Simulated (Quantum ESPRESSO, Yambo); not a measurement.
## Mg2Si (Fm-3m): G0W0 in Yambo against the bands

Aim: move the bands of a G0W0 run on Mg2Si (Fm-3m) over a wide range.

Program: Yambo 5.3.0. Level of theory: PBE and many-body steps on it, plane waves. Results are calculated unless marked as measured.

## 1. Starting point

It takes space group Fm-3m (No. 225, cubic). The conventional cell has a = 6.350 Å, b = 6.350 Å, c = 6.350 Å, α = 90.00°, β = 90.00°, γ = 90.00°. Mg has 4 Si at 2.75 Å nearest. Nearest to Si lie 8 Mg at 2.75 Å. Farther neighbours are not listed.

As a file:

```xyz
3
Lattice="0.0000 3.1750 3.1750 3.1750 0.0000 3.1750 3.1750 3.1750 0.0000" Properties=species:S:1:pos:R:3 pbc="T T T"
Mg    1.5875    1.5875    1.5875
Mg    4.7625    4.7625    4.7625
Si    0.0000    0.0000    0.0000
```

The cell and positions come from the Crystallography Open Database and are kept as given unless a step says otherwise.

## 2. 35 bands

This step: Yambo 5.3.0; G0W0 on PBE, plane waves, norm-conserving pseudopotentials.

Now the one-shot GW correction: screening in the RPA, then the self-energy of the levels asked for.

Input file gw1.in:

```
HF_and_locXC
gw0
dyson
ppa
em1d
rim_cut
RandQpts= 1000000
RandGvec= 1 RL
EXXRLvcs= 76 Ry
VXCRLvcs= 304 Ry
Chimod= "HARTREE"
% BndsRnXp
 1 | 35 |
%
NGsBlkXp= 12 Ry
% LongDrXp
 1 | 1 | 1 |
%
% GbndRnge
 1 | 35 |
%
DysSolver= "n"
ExtendOut
PPAPntXp= 27.21138 eV
% QPkrange
 1 | 1 | 11 | 14 |
 7 | 7 | 11 | 14 |
%
```

On the command line:

```
> OMP_NUM_THREADS=1 mpirun -n 4 yambo -F gw1.in -J gw1 -C gw1 > gw1.log
```

Log:

```text
 Yambo, version 5.3.0

 [02] CORE Variables Setup
 =========================

  [... cell, symmetries and grids as in the set-up ...]

  [02.05] Energies & Occupations
  ==============================

  [X] === General ===
  [X] Electronic Temperature                        :  0.000000  0.000000 [eV K]
  [X] Bosonic    Temperature                        :  0.000000  0.000000 [eV K]
  [X] Finite Temperature mode                       : no
  [X] El. density                                   :  0.37493E+24 [cm-3]
  [X] Fermi Level                                   :  5.863858 [eV]

  [X] === Gaps and Widths ===
  [X] Conduction Band Min                           :  0.202745 [eV]
  [X] Valence Band Max                              :  0.000000 [eV]
  [X] Filled Bands                                  :  12
  [X] Empty Bands                                   :    13   423
  [X] Direct Gap                                    :  1.861212 [eV]
  [X] Direct Gap localized at k                     :  1
  [X] Indirect Gap                                  :  0.202745 [eV]
  [X] Indirect Gap between kpts                     :   1   7
  [X] Last valence band width                       :  2.659366 [eV]
  [X] 1st conduction band width                     :  2.470837 [eV]

 [03] Transferred momenta grid and indexing
 ==========================================

 IBZ Q-points                                      :   8
 BZ  Q-points                                      :   64

 K/Q-points units:
 rlu = crystal or reduced units; cc = cartesian coordinates; iku = interal k-units

 Q [1]          [rlu]:  0.000000  0.000000  0.000000
 Q [2]          [rlu]: -0.54531E-17 -0.54531E-17  0.25000
 Q [3]          [rlu]:  0.10906E-16  0.10906E-16 -0.50000
 Q [4]          [rlu]:  0.74882E-17  0.25000      0.25000
 Q [5]          [rlu]:  0.17297E-16  0.25000      0.50000
 Q [6]          [rlu]:  0.10906E-16  0.25000     -0.25000
 Q [7]          [rlu]: -0.14976E-16 -0.50000     -0.50000
 Q [8]          [rlu]:  0.250000 -0.500000 -0.250000

 [04] Coloumb potential Random Integration (RIM)
 ===============================================

  [04.01] RIM initialization
  ==========================

  * Diagonal components only detected *

  8 x (sBL volume)        :  0.071778 [a.u.]
  sBZ random points       :  1000000
  Points outside the sBZ  :   7968281
  RL volume               :  0.574225 [a.u.]
  Integrated volume       :  0.576510 [a.u.]

  [04.02] RIM integrals
  =====================

  Gamma point sphere radius             :  0.075384 [a.u.]
  Points outside the sphere             :   800476
  [Int_sBZ(q=0) 1/q^2]*(Vol_sBZ)^(-1/3) =:  7.776341
                                 should be <:  7.795600

  Summary of Coulomb integrals for non-metallic bands |Q|[au] RIM/Bare

  Q [1] 0.100000E-4 0.997530 * Q [2] 0.226729 1.068569
  Q [4] 0.261805 1.067204 * Q [6] 0.370248 1.029847
  Q [5] 0.434154 1.022730 * Q [3] 0.453459 1.020753
  Q [7] 0.523609 1.017560 * Q [8] 0.585413 1.014308

 [WARNING] [Xp] User bands 1-35 break level degeneracy

 [05] Dipoles
 ============

  [05.01] Setup: observables and procedures
  =========================================

 [06] Dynamic Dielectric Matrix (PPA)
 ====================================

 [WR./gw1//ndb.pp]---------------------------------------------------------------
  Brillouin Zone Q/K grids (IBZ/BZ)                :    8   64    8   64
  RL vectors                                       :   5817 [WF]
  Coulomb cutoff potential                         : none
  Electronic Temperature                           :  0.000000 [K]
  Bosonic    Temperature                           :  0.000000 [K]
  PPA    diel. fun.  energies                      : Perdew, Burke & Ernzerhof(X)+Perdew, Burke & Ernzerhof(C)
  wavefunctions                                    : Perdew, Burke & Ernzerhof(X)+Perdew, Burke & Ernzerhof(C)
  Global Gauge                                     : length
  X matrix size                                    :   331
  X band range                                     :    1   35
  X e/h energy range                               : -1.000000 -1.000000 [eV]
  X Time ordering                                  : R
  X Hxc Kernel                                     : HARTREE
  X Drude frequency                                :  0.000000  0.000000
  X poles                                          :  100.0000 [o/o]
  RL vectors in the sum                            :   5817
  [r,Vnl] included                                 : yes
  Field direction                                  :  0.577350E-5  0.577350E-5  0.577350E-5
  BZ energy Double Grid                            : no
  BZ energy DbGd points                            : 0
  BZ Q point size factor                           : -1.000000
  X Optical Averaged directions                    : none

 [07] Local Exchange-Correlation + Non-Local Fock
 ================================================

 [VXC] Plane waves :   38781
 [EXS] Plane waves :   4957

 QP @ state[ 1 ] K range:  1  1
 QP @ state[ 1 ] b range:  11  14
 QP @ state[ 2 ] K range:   7   7
 QP @ state[ 2 ] b range:  11  14

 [xc] Functional : Perdew, Burke & Ernzerhof(X)+Perdew, Burke & Ernzerhof(C)
 [xc] LIBXC used to calculate xc functional
  PP Number of Atomic Species                      :  2
  NLCC RL compoments                               :   38781
  PP Number of Atomic Species                      :  2
  NLCC RL compoments                               :   38781

 [xc] E_xc :  -17.07147 [Ha]
      E_xc :  -34.14294 [Ry]

  Local XC kind (lXC) : Perdew, Burke & Ernzerhof(X)+Perdew, Burke & Ernzerhof(C)
  Non-Local XC kind (nlXC) : Hartree-Fock

  Corrections @ K [1] :  [eV]
 <11|nlXC|11> = -11.28485  0.27313E-17 <11|lXC|11> = -10.07632 -0.94406E-16
 <12|nlXC|12> = -11.28479  0.14414E-16 <12|lXC|12> = -10.07632 -0.47206E-16
 <13|nlXC|13> = -5.185834 -0.20292E-17 <13|lXC|13> = -9.238954  0.14031E-21
 <14|nlXC|14> = -5.462889 -0.15795E-18 <14|lXC|14> = -9.525676  0.23602E-15

  Corrections @ K [7] :  [eV]
 <11|nlXC|11> = -11.85470 -0.57086E-18 <11|lXC|11> = -9.783830  0.42045E-20
 <12|nlXC|12> = -11.85467 -0.38431E-17 <12|lXC|12> = -9.783830 -0.17701E-16
 <13|nlXC|13> = -4.453223  0.31947E-17 <13|lXC|13> = -7.735276 -0.88509E-17
 <14|nlXC|14> = -5.995907  0.37987E-17 <14|lXC|14> = -9.451224  0.70806E-16

 [08] Dyson equation: Newton solver
 ==================================

  [08.01] G0W0 (W PPA)
  ====================

  [  GW  ] Bands range     :    1   35
  [GW/PPA] G damping       :  0.100000 [eV]

  QP @ state[ 1 ] K range:  1  1
  QP @ state[ 1 ] b range:  11  14
  QP @ state[ 2 ] K range:   7   7
  QP @ state[ 2 ] b range:  11  14

   Sc/G bands                                       :    1   35
   Sc/G damping                                     :  0.100000 ev
   Sc bands terminator                              : no
   Sx RL components                                 :   4957

   QP @ state[ 1 ] K range                          :  1  1
   QP @ state[ 1 ] b range                          :  11  14
   QP @ state[ 2 ] K range                          :   7   7
   QP @ state[ 2 ] b range                          :  11  14
   GF energies kind                                 : Perdew, Burke & Ernzerhof(X)+Perdew, Burke & Ernzerhof(C)
   GF WF`s kind                                     : Perdew, Burke & Ernzerhof(X)+Perdew, Burke & Ernzerhof(C)
   Xs energies kind                                 : Perdew, Burke & Ernzerhof(X)+Perdew, Burke & Ernzerhof(C)
   Xs WF`s kind                                     : Perdew, Burke & Ernzerhof(X)+Perdew, Burke & Ernzerhof(C)

 [11] Game Over & Game summary
```

Run time: 40 s. Hardware: 4 MPI ranks of Arm Neoverse V1, shared host; peak memory 1.6 GiB.

Numbers from this step:

| Quantity | Value |
| --- | --- |
| G0W0 gap on the points computed | 0.4640 eV |
| starting gap on the mesh | 0.2027 eV |
| k of the valence top | 0, 0, 0 |
| k of the conduction bottom | 0, -0.5, -0.5 |
| least direct G0W0 gap on the computed points | 2.311 eV |
| Z at the valence top | 0.7600 |
| Z at the conduction bottom | 0.7812 |

The gap on the mesh goes from 0.20 eV to 0.46 eV, a correction of +0.26 eV.

## 3. 63 bands

gw2.in, as its differences from gw1.in of step 2:

```diff
@@ -12,3 +12,3 @@
 % BndsRnXp
- 1 | 35 |
+ 1 | 63 |
 %
@@ -19,3 +19,3 @@
 % GbndRnge
- 1 | 35 |
+ 1 | 63 |
 %
```

On the command line:

```
> OMP_NUM_THREADS=1 mpirun -n 4 yambo -F gw2.in -J gw2 -C gw2 > gw2.log
```

Log:

```text
 Yambo, version 5.3.0

 [02] CORE Variables Setup
 =========================

  [... cell, symmetries and grids as in the set-up ...]

  [02.05] Energies & Occupations
  ==============================

  [X] === General ===
  [X] Electronic Temperature                        :  0.000000  0.000000 [eV K]
  [X] Bosonic    Temperature                        :  0.000000  0.000000 [eV K]
  [X] Finite Temperature mode                       : no
  [X] El. density                                   :  0.37493E+24 [cm-3]
  [X] Fermi Level                                   :  5.863858 [eV]

  [X] === Gaps and Widths ===
  [X] Conduction Band Min                           :  0.202745 [eV]
  [X] Valence Band Max                              :  0.000000 [eV]
  [X] Filled Bands                                  :  12
  [X] Empty Bands                                   :    13   423
  [X] Direct Gap                                    :  1.861212 [eV]
  [X] Direct Gap localized at k                     :  1
  [X] Indirect Gap                                  :  0.202745 [eV]
  [X] Indirect Gap between kpts                     :   1   7
  [X] Last valence band width                       :  2.659366 [eV]
  [X] 1st conduction band width                     :  2.470837 [eV]

 [03] Transferred momenta grid and indexing
 ==========================================

 IBZ Q-points                                      :   8
 BZ  Q-points                                      :   64

 K/Q-points units:
 rlu = crystal or reduced units; cc = cartesian coordinates; iku = interal k-units

 Q [1]          [rlu]:  0.000000  0.000000  0.000000
 Q [2]          [rlu]: -0.54531E-17 -0.54531E-17  0.25000
 Q [3]          [rlu]:  0.10906E-16  0.10906E-16 -0.50000
[...]
NLCC RL compoments                               :   38781
  PP Number of Atomic Species                      :  2
  NLCC RL compoments                               :   38781

 [xc] E_xc :  -17.07147 [Ha]
      E_xc :  -34.14294 [Ry]

  Local XC kind (lXC) : Perdew, Burke & Ernzerhof(X)+Perdew, Burke & Ernzerhof(C)
  Non-Local XC kind (nlXC) : Hartree-Fock

  Corrections @ K [1] :  [eV]
 <11|nlXC|11> = -11.28485  0.27313E-17 <11|lXC|11> = -10.07632 -0.94406E-16
 <12|nlXC|12> = -11.28479  0.14414E-16 <12|lXC|12> = -10.07632 -0.47206E-16
 <13|nlXC|13> = -5.185834 -0.20292E-17 <13|lXC|13> = -9.238954  0.14031E-21
[...]
Corrections @ K [7] :  [eV]
[...]
<13|nlXC|13> = -4.453223  0.31947E-17 <13|lXC|13> = -7.735276 -0.88509E-17
 <14|nlXC|14> = -5.995907  0.37987E-17 <14|lXC|14> = -9.451224  0.70806E-16

 [08] Dyson equation: Newton solver
 ==================================

  [08.01] G0W0 (W PPA)
  ====================

  [  GW  ] Bands range     :    1   63
  [GW/PPA] G damping       :  0.100000 [eV]

  QP @ state[ 1 ] K range:  1  1
  QP @ state[ 1 ] b range:  11  14
  QP @ state[ 2 ] K range:   7   7
  QP @ state[ 2 ] b range:  11  14

   Sc/G bands                                       :    1   63
   Sc/G damping                                     :  0.100000 ev
   Sc bands terminator                              : no
   Sx RL components                                 :   4957

   QP @ state[ 1 ] K range                          :  1  1
   QP @ state[ 1 ] b range                          :  11  14
   QP @ state[ 2 ] K range                          :   7   7
   QP @ state[ 2 ] b range                          :  11  14
   GF energies kind                                 : Perdew, Burke & Ernzerhof(X)+Perdew, Burke & Ernzerhof(C)
   GF WF`s kind                                     : Perdew, Burke & Ernzerhof(X)+Perdew, Burke & Ernzerhof(C)
   Xs energies kind                                 : Perdew, Burke & Ernzerhof(X)+Perdew, Burke & Ernzerhof(C)
   Xs WF`s kind                                     : Perdew, Burke & Ernzerhof(X)+Perdew, Burke & Ernzerhof(C)

 [11] Game Over & Game summary
```

Elapsed: 69 s, on 4 MPI ranks; peak memory 1.6 GiB.

This step gave:

| Item | Value |
| --- | --- |
| G0W0 gap on the points computed | 0.5436 eV |
| starting gap on the mesh | 0.2027 eV |
| k of the valence top | 0, 0, 0 |
| k of the conduction bottom | 0, -0.5, -0.5 |
| least direct G0W0 gap on the computed points | 2.339 eV |
| Z at the valence top | 0.7583 |
| Z at the conduction bottom | 0.7802 |

Against the run before, the gap moves by +0.080 eV.

## 4. 116 bands

gw3.in, as its differences from gw2.in of step 3:

```diff
@@ -12,3 +12,3 @@
 % BndsRnXp
- 1 | 63 |
+ 1 | 116 |
 %
@@ -19,3 +19,3 @@
 % GbndRnge
- 1 | 63 |
+ 1 | 116 |
 %
```

On the command line:

```
> OMP_NUM_THREADS=1 mpirun -n 4 yambo -F gw3.in -J gw3 -C gw3 > gw3.log
```

Log:

```text
 Yambo, version 5.3.0

 [02] CORE Variables Setup
 =========================

  [... cell, symmetries and grids as in the set-up ...]

  [02.05] Energies & Occupations
  ==============================

  [X] === General ===
  [X] Electronic Temperature                        :  0.000000  0.000000 [eV K]
  [X] Bosonic    Temperature                        :  0.000000  0.000000 [eV K]
  [X] Finite Temperature mode                       : no
  [X] El. density                                   :  0.37493E+24 [cm-3]
[...]
QP @ state[ 1 ] b range                          :  11  14
   QP @ state[ 2 ] K range                          :   7   7
   QP @ state[ 2 ] b range                          :  11  14
   GF energies kind                                 : Perdew, Burke & Ernzerhof(X)+Perdew, Burke & Ernzerhof(C)
   GF WF`s kind                                     : Perdew, Burke & Ernzerhof(X)+Perdew, Burke & Ernzerhof(C)
   Xs energies kind                                 : Perdew, Burke & Ernzerhof(X)+Perdew, Burke & Ernzerhof(C)
   Xs WF`s kind                                     : Perdew, Burke & Ernzerhof(X)+Perdew, Burke & Ernzerhof(C)

 [11] Game Over & Game summary
```

The job ended after 2.1 min (4 MPI ranks; peak memory 1.6 GiB).

Numbers from this step:

| Property | Result |
| --- | --- |
| G0W0 gap on the points computed | 0.6210 eV |
| starting gap on the mesh | 0.2027 eV |
| k of the valence top | 0, 0, 0 |
| k of the conduction bottom | 0, -0.5, -0.5 |
| least direct G0W0 gap on the computed points | 2.354 eV |

Against the run before, the gap moves by +0.077 eV.

(Continued in part 2 of 2.)

[Paths, hosts, dates, memory and timing lines, banners, echoed tables and standing remarks are left out of the program output.]

[Logs are printed without paths, hosts, clocks, repeated set-up lines and the standing remarks that a program may print on its own settings, such as how far it seeks lower states.]

[Runs of the session that timed out or met a known fault of the program may be left out.]

[Hosts, paths, dates, database ids (printed as entryN), source tags and the programs' standing remarks are cut or masked in the printed files.]

[This study's Quantum ESPRESSO runs used version 7.5.]
